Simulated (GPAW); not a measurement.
# Near-edge structure at the N K edge of Nb2N (P-3m1), part 3 of 3

What does one-electron theory with a core hole give for the N K edge of Nb2N (P-3m1)?

GPAW 26.7.0; X-ray absorption from dipole matrix elements to empty bands, plane-wave PAW LDA.

So far. Step 5 (Spectrum with XCH, N atom 3): The total-energy difference is 402.66 eV. One term is added: -7.76 eV, since the hole is spin-paired here and a spin-polarised one costs that much less in the free atom (computed apart). The photon energy is then 394.90 eV. The functional leaves an error in such absolute values: in the free atom LDA prices this hole 3.5 eV below PBE (computed apart), and PBE is itself good to a few eV. Step 6 (Spectrum with HCH, N atom 3): The scaled spectrum changes by 20 % r.m.s.

### Step 7. Spectrum with XCH, N atom 3

This attempt departs from the first core-hole run: limit of SCF steps to 8.

Contents of xas.py:

```python
import numpy as np
from ase import Atoms
from ase.parallel import parprint, paropen
from gpaw import GPAW, PW, FermiDirac, Mixer, MixerDif, setup_paths
from gpaw.test import gen
setup_paths.insert(0, '.')
gen('N', name='fch1s', xcname='LDA', corehole=(1, 0, 1), write_xml=True)
from gpaw.mpi import world
world.barrier()

atoms = Atoms('Nb16N8',
    cell=[[-4.73613009, -2.73440598, -4.856693],
     [4.73613009, 2.73440598, -4.856693],
     [3.15742006, -5.46881197, -4.856693]],
    scaled_positions=[[0.66787667, 0.83454333, 0.75],
     [0.16787667, 0.33454333, 0.75],
     [0.91787667, 0.08454333, 0.25],
     [0.79287667, 0.45954333, 0],
     [0.29287667, 0.95954333, 0],
     [0.41787667, 0.58454333, 0.25],
     [0.04287667, 0.70954333, 0.5],
     [0.54287667, 0.20954333, 0.5],
     [0.70712333, 0.04045667, 0],
     [0.20712333, 0.54045667, 0],
     [0.95712333, 0.29045667, 0.5],
     [0.83212333, 0.66545667, 0.25],
     [0.33212333, 0.16545667, 0.25],
     [0.45712333, 0.79045667, 0.5],
     [0.08212333, 0.91545667, 0.75],
     [0.58212333, 0.41545667, 0.75],
     [0.75, 0.75, 0],
     [0.25, 0.25, 0],
     [0, 0, 0.5],
     [0.875, 0.375, 0.25],
     [0.375, 0.875, 0.25],
     [0.5, 0.5, 0.5],
     [0.125, 0.625, 0.75],
     [0.625, 0.125, 0.75]],
    pbc=True)
atoms.calc = calc = GPAW(legacy_gpaw=True, mode=PW(500, force_complex_dtype=True), xc='LDA', setups={16: 'fch1s'},
    kpts={'size': (3, 3, 3), 'gamma': True}, occupations=FermiDirac(0.1),
    charge=-1, mixer=Mixer(0.1, 5, 50), maxiter=8,
    convergence={'density': 0.0001, 'eigenstates': 1e-6}, txt='scf.txt')
energy = atoms.get_potential_energy() + calc.get_reference_energy()
ef = calc.get_fermi_level()
out = dict(energy=energy, fermi=ef, forces=atoms.get_forces().tolist())
parprint(f'all-electron energy {energy:.4f} eV, Fermi level {ef:.4f} eV')
ev = np.array([[calc.get_eigenvalues(k, s) for k in range(len(calc.get_ibz_k_points()))] for s in range(calc.get_number_of_spins())])
out['homo'], out['lumo'], out['counts'] = ev[ev < ef].max(), ev[ev > ef].min(), sorted(set((ev < ef).sum((0, 2)).tolist()))
out['filled'] = (ev[:, 0] < ef).sum(1).tolist()

from ase.units import Ha
from gpaw.xas import dipole_matrix_elements
nb = int(calc.get_number_of_electrons() / 2) + 282
top, nb = nb, nb + 8 + nb // 12
nscf = calc.fixed_density(kpts={'size': (3, 3, 3), 'gamma': True}, nbands=nb,
    convergence={'bands': top, 'eigenstates': 5e-3}, maxiter=60, txt='nscf.txt')
cell = atoms.cell.array
ops = [cell.T @ U.T @ np.linalg.inv(cell.T) for U in nscf.wfs.kd.symmetry.op_scc]
E = np.arange(-6, 34, 0.1)
fwhm = np.interp(E, [4, 25], [0.9, 3.5])
Y, X, zero, highest = 0, 0, 1e9, 1e9
for spin in range(nscf.get_number_of_spins()):
    wfs = nscf.wfs
    mine = wfs.bd.get_slice()  # this rank's bands
    A = dipole_matrix_elements(wfs.setups[16])
    eps = np.zeros((wfs.kd.nibzkpts, nb))
    d = np.zeros((3, A.shape[1], wfs.kd.nibzkpts, nb), complex)
    for kpt in wfs.kpt_u:
        if kpt.s == spin and 16 in kpt.P_ani:
            eps[kpt.k, mine] = kpt.eps_n * Ha
            d[:, :, kpt.k, mine] = (kpt.weight * wfs.nspins / 2) ** 0.5 * np.inner(A, kpt.P_ani[16])
    world.sum(eps)
    world.sum(d)
    T = np.einsum('amkn,bmkn->abkn', d, d.conj()).real
    T = sum(np.einsum('ai,ijkn,bj->abkn', R, T, R) for R in ops) / len(ops)
    empty = eps > ef
    zero, highest = min(zero, eps[empty].min()), min(highest, eps[:, top - 1].min())
    lines = [(eps, T, empty)] if spin == 0 else lines + [(eps, T, empty)]
for eps, T, empty in lines:
    f = np.einsum('aakn->akn', T).reshape(3, -1)
    x = eps.ravel() - zero
    w = np.interp(x, E, fwhm) / 2.35482
    g = np.exp(-0.5 * ((E[:, None] - x) / w) ** 2) / (w * (2 * np.pi) ** 0.5)
    Y = Y + (f * empty.ravel()) @ g.T
    X = X + (f * ~empty.ravel()) @ g.T
out.update(E=E.round(2).tolist(), xas=Y.tolist(), xes=X.tolist(), zero=zero, valid=highest - zero, nk=len(eps), nb=nb)
for i in range(0, len(E), 10):
    parprint(f'{E[i]:7.2f}', *(f'{v:10.3e}' for v in Y[:, i]))
import json
with paropen('out.json', 'w') as f:
    json.dump(out, f)
```

On the command line:

```console
$ OMP_NUM_THREADS=1 mpirun -n 4 gpaw python xas.py
```

Numbers of over 12 decimals in the logs are rounded to 6 here.

Log:

```text
Input parameters:
  charge: -1
  convergence: {density: 0.0001,
                eigenstates: 1e-06}
  kpts: {gamma: True,
         size: (3, 3, 3)}
  maxiter: 8
  mixer: {backend: pulay,
          beta: 0.1,
          method: separate,
          nmaxold: 5,
          weight: 50}
  mode: {ecut: 500.0,
         force_complex_dtype: True,
         name: pw}
  occupations: {fixmagmom: False,
                name: fermi-dirac,
                width: 0.1}
  setups: {16: fch1s}

Initialize ...

[... PAW data sets ...]

Reference energy: -1672078.736237  # eV

Spin-paired calculation

[...]
iter:   5  -289.043860   -1.26  -1.43
iter:   6  -288.860410   -1.82  -1.67
iter:   7  -288.760209   -1.77  -1.87
iter:   8  -288.727652   -2.70  -2.09

Did not converge!

Here are some tips:

1) Make sure the geometry and spin-state is physically sound.
2) Use less aggressive density mixing.
3) Solve the eigenvalue problem more accurately at each scf-step.
4) Use a smoother distribution function for the occupation numbers.
5) Try adding more empty states.
6) Use enough k-points.
7) Don't let your structure optimization algorithm take too large steps.
8) Solve the Poisson equation more accurately.
9) Better initial guess for the wave functions.

See details here:

Errorcode: 42
```

Elapsed: 89 s, on 4 MPI ranks of Intel Xeon Platinum 8488C (Sapphire Rapids), shared host; peak memory 0.42 GiB.

The step limit was set too low: the run stopped before it met its threshold, however near it may have come, and gives no result to build on.

### Step 8. What the core hole does

Both curves are counted from their own zero, so only the shift of weight within the empty states shows.

```
E (eV)  no hole   XCH
  -2.0     0.00  0.00
  -1.0     0.00  0.01
   0.0     0.43  0.89
   1.0     1.36  2.85
   2.0     1.84  1.82
   3.0     1.46  1.56
   4.0     1.99  1.77
   5.0     1.85  1.38
   6.0     1.28  0.68
   7.0     0.70  0.58
   8.0     0.78  0.74
   9.0     0.68  0.70
  10.0     0.91  0.97
  11.0     1.01  0.96
  12.0     0.84  0.76
  13.0     0.78  0.74
  14.0     0.82  0.75
  15.0     0.74  0.66
  16.0     0.67  0.62
  17.0     0.62  0.58
  18.0     0.52  0.48
  19.0     0.43  0.45
  20.0     0.44  0.52
  21.0     0.51  0.61
  22.0     0.58  0.67
  23.0     0.61  0.70
  24.0     0.61  0.71
  25.0     0.62  0.73
  26.0     0.65  0.76
  27.0     0.69  0.79
  28.0     0.71  0.79
  29.0     0.71  0.76
  30.0     0.69  0.71
  31.0     0.65  0.69
  32.0     0.62  0.70
```

With each curve scaled to its own mean, the area from −2 to 6 eV with the hole is 10.7 against 9.8, and the centre of weight from −1 to 20 eV moves by -0.6 eV (first and strongest maxima below 20 eV: 1.7 eV (1.89), 4.1 eV (2.01) and 10.8 eV (1.01) without the hole, 1.1 eV (2.88), 3.9 eV (1.78) and 10.5 eV (1.02) with it); the shape changes all the same, by 34 % r.m.s.

### Step 9. Results

```
absorber and edge                               : N K, atom 3 of the ground-state input (counted from 1)
surroundings                                    : 6 Nb at 2.18 Å (octahedral, site symmetry -3m)
highest intensity below 16 eV                   : 1.1 eV above the zero, height 2.88
photon energy of the zero, with the added terms : 394.9 eV (raw 402.7 eV; LDA puts this hole about 4 eV below PBE, itself good to a few eV)
```

In words: The N K edge of atom 3, with 6 Nb at 2.18 Å (octahedral, site symmetry -3m), has its highest intensity of the first 16 eV at 1.1 eV above the zero, near 396 eV in photon energy (LDA puts this hole about 4 eV below PBE, itself good to a few eV), 2.9 times the mean level of the first 20 eV (Gaussian full width 0.9 eV up to 4 eV, rising linearly to 3.5 eV at 25 eV). With each curve scaled to its own mean, the area from −2 to 6 eV with the hole is 10.7 against 9.8, and the centre of weight from −1 to 20 eV moves by -0.6 eV (first and strongest maxima below 20 eV: 1.7 eV (1.89), 4.1 eV (2.01) and 10.8 eV (1.01) without the hole, 1.1 eV (2.88), 3.9 eV (1.78) and 10.5 eV (1.02) with it); the shape changes all the same, by 34 % r.m.s. Changing the core hole from full to half alters the shape by 20 % r.m.s., a modest effect on the whole. At the N K edge of atom 3 polarisation matters most near 4.9 eV, where the curves differ by 0.8 on this scale. The mesh is coarse (0.33 Å⁻¹ between points), so small maxima may be mesh ripples. The structure is a computed Materials Project entry and may be a hypothetical form.

[Banner, clock and machine lines of the logs are left out without a mark of their own.]

[Logs are printed without paths, hosts, clocks, repeated set-up lines and the standing remarks that a program may print on its own settings, such as how far it seeks lower states.]

[Hosts, paths, dates, database ids (printed as entryN), source tags and the programs' standing remarks are cut or masked in the printed files.]

[Lists of maxima count a maximum above −3 eV only where it reaches 4 % of the highest in the window and stands out from its surroundings by 2 % of it (1.5 % where it reaches 55 %); shoulders and weaker maxima are passed over, and of the rest the first, up to two pre-edge ones and the few strongest are named.]
